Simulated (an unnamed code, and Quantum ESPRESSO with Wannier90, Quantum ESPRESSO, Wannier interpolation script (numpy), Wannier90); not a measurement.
# PtAu in the unnamed code and in Quantum ESPRESSO with Wannier90

Aim: run one cell of PtAu through two programs and see how far the Hall conductivities agree.

Main program and level: unnamed code, and Quantum ESPRESSO with Wannier90; PBE, plane waves, spinors with spin–orbit coupling; Wannier interpolation.

Most raw output is cut from this account.

## Step 1: Starting point

It takes space group R-3m (No. 166, trigonal). Conventional cell: a = 2.819 Å, b = 2.819 Å, c = 14.260 Å, α = 90.00°, β = 90.00°, γ = 120.00°. Nearest to Pt lie 6 Pt at 2.82 Å and 6 Au at 2.88 Å. Nearest to Au lie 6 Au at 2.82 Å and 6 Pt at 2.88 Å. Farther neighbours are not listed.

The cell is taken from the Materials Project. The cell comes from a database of computed structures and need not be a phase that has been made.

## Step 2: The state with spin–orbit coupling, the unnamed code

Without spin–orbit coupling the spin Hall conductivity of a non-magnetic crystal vanishes, so the run uses two-component states. It also sets the energy scale for the windows of the Wannier step. A path through the zone is solved too, as a test for the model.

input.yaml

```yaml
crystal:
  lattice:
    - [1.409647813, 0.8138605443, 4.7534057247]
    - [-1.409647813, 0.8138605443, 4.7534057247]
    - [0.0, -1.6277210886, 4.7534057247]
  atoms:
    - { symbol: Pt, position: [0.5, 0.5, 0.5] }
    - { symbol: Au, position: [0.0, 0.0, 0.0] }
kpoints:
  mp_grid: { grid: [9, 9, 9] }
  band_path:
    path:
      - [0.0, 0.0, 0.0]
      - [0.5, 0.5, 0.5]
      - [0.8137899856, 0.1862100144, 0.5]
      - [0.5, -0.1862100144, 0.1862100144]
      - [0.5, 0.0, 0.0]
      - [0.0, 0.0, 0.0]
    npoints: 15
scf:
  occupations: { method: fermi_dirac, width: 0.05 }
  n_extra_bands: 17
  max_iter: 120
  lower_state_search: "off"
hamiltonian:
  xc: pbe
  pseudopotentials: { kind: paw_fr, paw: { folder: soft_1 } }
magnetization:
  noncollinear: true
  spin_orbit: true
output:
  write_bands: true
  eigenvalues: true
checkpoint:
  write: ck
```

Started as:

```bash
dft run input.yaml --threads 4 --pin off --max-ram 9216MiB --backend cpu --events-out ev --progress --plain --runs-dir out
```

Wall time 11 s (4 threads of Arm Neoverse V1, shared host); peak memory 0.59 GiB.

Numbers from this step:

```yaml
fermi_energy: 21.29 eV
```

The run, held to time reversal, converged; its Fermi energy lies at 21.29 eV on this program's zero.

## Step 3: Overlaps and projections

Hall sums need up to millions of k-points, far too many to solve directly. Wannier functions carry the Hamiltonian from a coarse mesh to any point. States in the frozen window are kept exactly on the mesh, and the wide outer window gives the s and p orbitals states to project on.

Trial orbitals: Pt 6s, Pt 6p, Pt 5d, Au 6s, Au 6p and Au 5d (36 spinor functions). The windows are counted from the Fermi energy of the run before: outer to 38.6 eV above it, frozen to 3.0 eV.

input.yaml, the sections that differ from step 2:

```yaml
kpoints:
  mp_grid: { grid: [9, 9, 9] }
checkpoint:
  read: ck
output:
  wannier:
    kmesh: [6, 6, 6]
    projections:
      - { species: Pt, l: s, shell: 6 }
      - { species: Pt, l: p, shell: 6 }
      - { species: Pt, l: d, shell: 5 }
      - { species: Au, l: s, shell: 6 }
      - { species: Au, l: p, shell: 6 }
      - { species: Au, l: d, shell: 5 }
    seedname: w
    disentanglement: { window: [11.37, 59.89], frozen_window: [11.37, 24.29] }
# crystal, scf, hamiltonian, magnetization: as in step 2
```

It took 43 s on 4 threads; peak memory 1.5 GiB.

The run wrote the overlaps, projections and energies for the next step.

## Step 4: Sums over the zone

The spin Berry curvature peaks sharply where spin–orbit coupling splits states near the Fermi energy, so the sum is repeated on finer meshes, and a temperature smooths the occupation step.

A script picks the subspace from the projections, lowers the spread by a short descent, and takes spin and orbital operators from the orthonormalised projections. Pairs of states closer than 0.02 eV are damped in the spin and orbital sums (the key broadening serves the optics alone). Meshes are rounded to multiples of the Wannier mesh, and the results are averaged over the point group, which imposes its zeros and equalities. The tops of the windows are set anew from the energies on the Wannier mesh. 

berry.in

```
seed = w
model = projections
fermi_energy = 21.28725
temperature = 100
threads = 4
electrons = 21
meshes = 24 24 24  48 48 48  72 72 72
reduce_mesh = true
outer_window = 11.37 59.77
frozen_window = 11.37 24.29
subspace_iterations = 15
spread_steps = 150
start = atomic
broadening = 0.2
bands_file = bands.tsv
path = 0 0 0  0.5 0.5 0.5  0.81378999 0.18621001 0.5  0.5 -0.18621001 0.18621001  0.5 0 -0  0 0 0
check_window = 1.5
```

Started as:

```bash
python berry.py berry.in
```

Elapsed: 94 s, on 4 threads; peak memory 1 GiB; 4.3 min of CPU time.

Counting electrons on the dense mesh moves the Fermi energy by -51 meV from the typed one; the mesh and smearing of the self-consistent run and the miss of the model all enter. All sums of the script use the moved value.

The model follows the run's bands within 1.5 eV of the Fermi energy to 3.5 meV r.m.s. and 22 meV at worst, inside the 50 and 400 meV that were set as limits.

On the meshes from coarse to fine the spin Hall component z:xy at 100 K reads 1334, 1404 and 1381 (hbar/e) S/cm. The last step changes it by about 2 %, so at the Fermi energy the sum has settled for this model.

T = 100 K, mesh [72, 72, 72]. The spin Hall conductivity by shift of the Fermi energy, zero at the neutral filling; values in (hbar/e) S/cm:

| shift of the Fermi energy (eV) | z:xy | x:yz | y:zx |
| --- | --- | --- | --- |
| -1.50 | 866 | 529 | 706 |
| -1.40 | 829 | 629 | 830 |
| -1.30 | 756 | 857 | 986 |
| -1.20 | 592 | 1196 | 1112 |
| -1.10 | 193 | 1242 | 981 |
| -1.00 | 2.6 | 1267 | 884 |
| -0.90 | 318 | 1520 | 1047 |
| -0.80 | 767 | 1809 | 1318 |
| -0.65 | 1189 | 1907 | 1556 |
| -0.55 | 1413 | 1872 | 1618 |
| -0.45 | 1489 | 1793 | 1608 |
| -0.35 | 1470 | 1704 | 1554 |
| -0.25 | 1464 | 1633 | 1500 |
| -0.15 | 1424 | 1579 | 1445 |
| -0.05 | 1412 | 1546 | 1399 |
| 0.00 | 1381 | 1533 | 1379 |
| 0.05 | 1406 | 1515 | 1360 |
| 0.15 | 1439 | 1470 | 1331 |
| 0.25 | 1514 | 1393 | 1283 |
| 0.35 | 1498 | 1297 | 1214 |
| 0.45 | 1331 | 1154 | 1096 |
| 0.55 | 1171 | 1001 | 965 |
| 0.65 | 978 | 885 | 864 |
| 0.80 | 813 | 771 | 762 |
| 0.90 | 699 | 707 | 702 |
| 1.00 | 649 | 660 | 657 |
| 1.10 | 584 | 617 | 616 |
| 1.20 | 536 | 574 | 574 |
| 1.30 | 513 | 554 | 555 |
| 1.40 | 468 | 518 | 519 |
| 1.50 | 442 | 493 | 494 |

## Step 5: The state with spin–orbit coupling, Quantum ESPRESSO

The second program starts from the same cell.

scf.in

```
&control
  calculation = 'scf', prefix = 'w', outdir = './tmp', pseudo_dir = './pseudo'
/
&system
  ibrav = 0, nat = 2, ntyp = 2
  ecutwfc = 71
  occupations = 'smearing', smearing = 'fd', degauss = 0.003675
  nbnd = 55
  noncolin = .true., lspinorb = .true.
/
&electrons
  conv_thr = 1e-09, mixing_beta = 0.4, mixing_mode = 'plain', electron_maxstep = 100
/
CELL_PARAMETERS angstrom
 1.40964781 0.81386054 4.75340572
 -1.40964781 0.81386054 4.75340572
 0.00000000 -1.62772109 4.75340572
ATOMIC_SPECIES
 Pt 1.0 Pt.upf
 Au 1.0 Au.upf
ATOMIC_POSITIONS crystal
 Pt 0.50000000 0.50000000 0.50000000
 Au 0.00000000 0.00000000 0.00000000
K_POINTS automatic
 9 9 9 0 0 0
```

Started as:

```bash
OMP_NUM_THREADS=1 mpirun -n 4 pw.x -nk 4 -in scf.in > scf.out
```

Numbers from this step:

| Item | Value |
| --- | --- |
| Fermi energy | 21.43 eV |

The run, held to time reversal, converged; its Fermi energy lies at 21.43 eV on this program's zero.

## Step 6: States on the Wannier mesh

This interface needs every point of a uniform mesh, without symmetry, and many empty states for the outer window.

nscf.in

```
&control
  calculation = 'nscf', prefix = 'w', outdir = './tmp', pseudo_dir = './pseudo', verbosity = 'low'
/
&system
  ibrav = 0, nat = 2, ntyp = 2
  ecutwfc = 71
  occupations = 'smearing', smearing = 'fd', degauss = 0.003675
  nbnd = 90
  noncolin = .true., lspinorb = .true.
  nosym = .true., noinv = .true.
/
&electrons
  conv_thr = 1e-09, mixing_beta = 0.4, mixing_mode = 'plain', electron_maxstep = 100, diago_full_acc = .true.
/
CELL_PARAMETERS angstrom
 1.40964781 0.81386054 4.75340572
 -1.40964781 0.81386054 4.75340572
 0.00000000 -1.62772109 4.75340572
ATOMIC_SPECIES
 Pt 1.0 Pt.upf
 Au 1.0 Au.upf
ATOMIC_POSITIONS crystal
 Pt 0.50000000 0.50000000 0.50000000
 Au 0.00000000 0.00000000 0.00000000
K_POINTS crystal
216
 0.0000000000 0.0000000000 0.0000000000 0.00462963
 0.0000000000 0.0000000000 0.1666666667 0.00462963
 0.0000000000 0.0000000000 0.3333333333 0.00462963
 ... (the rest of the uniform mesh)
```

Started as:

```bash
OMP_NUM_THREADS=1 mpirun -n 4 pw.x -nk 4 -in nscf.in > nscf.out
```

## Step 7: Overlaps, projections and spin matrices

Overlaps between neighbouring points give spreads and the position operator; the spin matrices serve the spin current.

pw2wan.in

```
&inputpp
  outdir = './tmp', prefix = 'w', seedname = 'w'
  write_mmn = .true., write_amn = .true., write_spn = .true., spn_formatted = .true.
/
```

Started as:

```bash
OMP_NUM_THREADS=1 mpirun -n 4 pw2wannier90.x -in pw2wan.in > pw2wannier90.out
```

## Step 8: Wannier90

The subspace is chosen for smoothness across the zone with the frozen states kept; with no localisation steps the functions are the projections of the trial orbitals on that subspace.

w.win

```
num_wann = 36
num_bands = 74
exclude_bands = 1-16
dis_win_max = 61.29
dis_froz_max = 24.43
dis_num_iter = 40
dis_conv_tol = 1e-7
dis_mix_ratio = 0.8
num_iter = 0
conv_tol = 1e-6
conv_window = 4
num_print_cycles = 50
guiding_centres = true
spinors = true
spn_formatted = true
write_u_matrices = true
begin projections
f=0.500000,0.500000,0.500000:s;p;d
f=0.000000,0.000000,0.000000:s;p;d
end projections
begin unit_cell_cart
ang
 1.40964781 0.81386054 4.75340572
 -1.40964781 0.81386054 4.75340572
 0.00000000 -1.62772109 4.75340572
end unit_cell_cart
begin atoms_frac
Pt 0.50000000 0.50000000 0.50000000
Au 0.00000000 0.00000000 0.00000000
end atoms_frac
mp_grid = 6 6 6
begin kpoints
 0.0000000000 0.0000000000 0.0000000000
 0.0000000000 0.0000000000 0.1666666667
 0.0000000000 0.0000000000 0.3333333333
 ... (the rest of the uniform mesh)
end kpoints
```

Started as:

```bash
OMP_NUM_THREADS=1 mpirun -n 4 wannier90.x w > wannier90.out
```

Wannier90's subspace iteration was stopped at its cap, which is common practice; the check of the interpolation is the first test of the model.

This step gave:

```yaml
gauge_invariant_spread: 28.60 Å²
diagonal_spread: 0.001548 Å²
off_diagonal_spread: 20.60 Å²
total_spread: 49.20 Å²
```

Interpolated by postw90 (geninterp) along a path through the zone, the model misses the run's bands near the Fermi energy by 4.9 meV r.m.s. (34 meV at most).

## Step 9: Sums over the zone

The same sums are made on Wannier90's model.

A script takes Wannier90's subspace and gauge as they are, with no iterations of its own, and reads the exact spin matrices. Pairs of states closer than 0.02 eV are damped in the spin and orbital sums (the key broadening serves the optics alone). Meshes are rounded to multiples of the Wannier mesh, and the results are averaged over the point group, which imposes its zeros and equalities. The key l_leaves_out drops the listed p shells from the orbital operator. 

berry.in

```
seed = w
model = wannier90
reduce_mesh = true
fermi_energy = 21.43437
temperature = 100
threads = 4
electrons = 21
meshes = 24 24 24  48 48 48  72 72 72
outer_window = 11.47 61.29
frozen_window = 11.47 24.43
l_leaves_out = 2 5  # p shells of the metals
broadening = 0.2
```

Started as:

```bash
python berry.py berry.in
```

Elapsed: 66 s, on 4 threads; peak memory 0.74 GiB; 4 min of CPU time.

Counting electrons on the dense mesh moves the Fermi energy by -53 meV from the typed one; the mesh and smearing of the self-consistent run and the miss of the model all enter. All sums of the script use the moved value.

The model follows the run's bands within 1.5 eV of the Fermi energy to 4.9 meV r.m.s. and 34 meV at worst, inside the 50 and 400 meV that were set as limits.

On the meshes from coarse to fine the spin Hall component z:xy at 100 K reads 1320, 1374 and 1364 (hbar/e) S/cm. The last step changes it by under 1 %, so at the Fermi energy the sum has settled for this model.

## Step 10: Side by side

Potentials: PAW in the unnamed code, norm-conserving in Quantum ESPRESSO. Cutoffs 420 and 966 eV, self-consistent meshes 9×9×9 and 9×9×9, smearing 0.05 and 0.05 eV.

| quantity | unnamed code | Quantum ESPRESSO |
| --- | --- | --- |
| spin Hall conductivity ((hbar/e) S/cm) | 1381 | 1364 |
| miss along the path near the Fermi energy, r.m.s. (eV) | 0.003468 | 0.0049 |

The runs together, line z:xy. The spin Hall conductivity, z:xy by shift of the Fermi energy, zero at the neutral filling; values in (hbar/e) S/cm:

| shift of the Fermi energy (eV) | unnamed code | Quantum ESPRESSO |
| --- | --- | --- |
| -1.50 | 866 | 855 |
| -1.35 | 791 | 785 |
| -1.20 | 592 | 588 |
| -1.05 | 64.4 | 62.9 |
| -0.95 | 126 | 122 |
| -0.80 | 767 | 744 |
| -0.65 | 1189 | 1154 |
| -0.50 | 1470 | 1439 |
| -0.35 | 1470 | 1440 |
| -0.20 | 1441 | 1415 |
| -0.05 | 1412 | 1386 |
| 0.00 | 1381 | 1364 |
| 0.05 | 1406 | 1397 |
| 0.20 | 1489 | 1478 |
| 0.35 | 1498 | 1494 |
| 0.50 | 1244 | 1249 |
| 0.65 | 978 | 969 |
| 0.80 | 813 | 797 |
| 0.95 | 671 | 666 |
| 1.05 | 622 | 609 |
| 1.20 | 536 | 530 |
| 1.35 | 491 | 480 |
| 1.50 | 442 | 437 |

## Step 11: By hand

The volume an atom is 16.36 Å³, and its cube root, d = 2.54 Å, serves as a length scale. One conductance quantum over that length gives (e²/h)/d = 3.874×10⁻⁵ S / 2.54×10⁻⁸ cm = 1525 S/cm. The computed 1364 (ħ/e) × S/cm is 0.89 of that. For a sample with a resistivity of 50 μΩ cm (σ = 2×10⁴ S/cm, a value assumed for the example) the spin Hall angle, θ = (2e/ħ) σ_s/σ, would be 2 × 1364/20000 = 14 %; authors who leave out the factor 2 quote half of that.

## Step 12: Results

| Quantity | Value |
| --- | --- |
| spin Hall conductivity, the unnamed code | 1381 (hbar/e) S/cm |
| spin Hall conductivity, Quantum ESPRESSO | 1364 (hbar/e) S/cm |

**Reading.** The spin Hall conductivities, 1381 and 1364, differ by 1.2 % of the larger. Along the transition series the intrinsic spin Hall conductivity tends to be negative up to about seven s and d electrons an atom and positive beyond, following the sign of L·S. This crystal has 10, and its sign follows the trend. Over the scan the two curves (z:xy) lie furthest apart at a shift of -0.55 eV (1413 against 1376), which is 2.5 % of the larger curve's peak. Both models are summed by one script on like meshes, so this tests the states and the Wannier functions, not the sum. The spin operators differ too: projected for the unnamed code, exact for Quantum ESPRESSO. postw90, at 0 K, on coarse meshes and at the typed Fermi energy (+53 meV from the one used above), gives a spin Hall component z:xy of 1041 on 18×18×18; sums at 0 K on such meshes scatter, so these are rough checks. Only the intrinsic part is computed; wherever there are carriers, scattering adds side-jump and skew parts of either sign. The cell comes from a database of computed structures and need not be a phase that has been made.

[Logs and program files are shortened in this print: banners, set-up blocks, solver, clock and traceback lines can be left out without a mark of their own.]

[Logs are printed without paths, hosts, clocks, repeated set-up lines and the standing remarks that a program may print on its own settings, such as how far it seeks lower states.]

[Hosts, paths, dates, database ids (printed as entryN), source tags and the programs' standing remarks are cut or masked in the printed files.]

[Where a cell is said to come from a database of computed structures, the database is the Materials Project.]

[Lattice constants of own cells that a recipe calls measured were typed without a cited source.]

[This study's Quantum ESPRESSO runs used version 7.5.]
